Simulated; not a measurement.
```json
{"subject": "Lattice dynamics of BaF2 (Frankdicksonite, Fm-3m)", "lattice_ang": [[0.0, 3.022, 3.022], [3.022, 0.0, 3.022], [3.022, 3.022, 0.0]], "atoms": [["Ba", 0.0, 0.0, 0.0], ["F", 0.25, 0.25, 0.25], ["F", 0.75, 0.75, 0.75]], "method": "DFT LDA, scalar-relativistic, plane waves, PAW; PAW set soft_1", "program": "unnamed code", "settings_of_one_run": "cutoff 420 eV, 8×8×8 k-mesh, 4×4×4 q-mesh, fixed occupations, PAW set soft 1", "cost": "2 runs, 2.1 min in all on 4 threads of Intel Xeon Platinum 8488C (Sapphire Rapids), shared host (the runs of this entry)", "notes": "The program’s warnings: phonon interpolation lacks quadrupole term. The program warns that the interpolation holds no quadrupole term, so branches close to Γ can be off in this crystal. Spin-orbit coupling is left out, which can matter for the heavy elements here. The PAW files were made for PBE and serve the other functionals too. With the macroscopic field of the longitudinal modes the top of the zone-centre spectrum lies at 353 cm⁻¹, against 255 cm⁻¹ without it. These are harmonic frequencies at zero temperature: anharmonic shifts, linewidths and thermal expansion are left out.", "results": {"space_group_within_0p01_a": "Fm-3m", "volume_per_atom": "18.4 Å³", "gap_on_the_k_mesh": "6.76 eV", "highest_optical_mode_at_the_zone_centre_no_lo_to_term": "255 cm⁻¹", "top_of_the_zone_centre_spectrum_with_the_field": "353 cm⁻¹", "lowest_optical_zone_centre_mode": "200 cm⁻¹", "mean_high_frequency_dielectric_constant": "2.47", "mean_static_dielectric_constant": "7.69", "largest_born_charge_third_of_the_trace": "2.64 e", "lowest_mode_on_the_q_mesh_acoustic_modes_at_gamma_apart": "48.1 cm⁻¹", "highest_frequency_on_the_path_or_at_a_solved_wavevector": "353 cm⁻¹", "zero_point_energy_per_atom": "35.5 meV", "heat_capacity_at_300_k": "23.1 J/(mol atoms K)", "vibrational_entropy_at_300_k": "30.7 J/(mol atoms K)", "debye_temperature_second_moment": "382 K", "imaginary_modes_on_the_4x4x4_q_mesh": "none"}}
```

[Logs are printed without paths, hosts, clocks, repeated set-up lines and the standing remarks that a program may print on its own settings, such as how far it seeks lower states.]

[Hosts, paths, dates, database ids (printed as entryN), source tags and the programs' standing remarks are cut or masked in the printed files.]
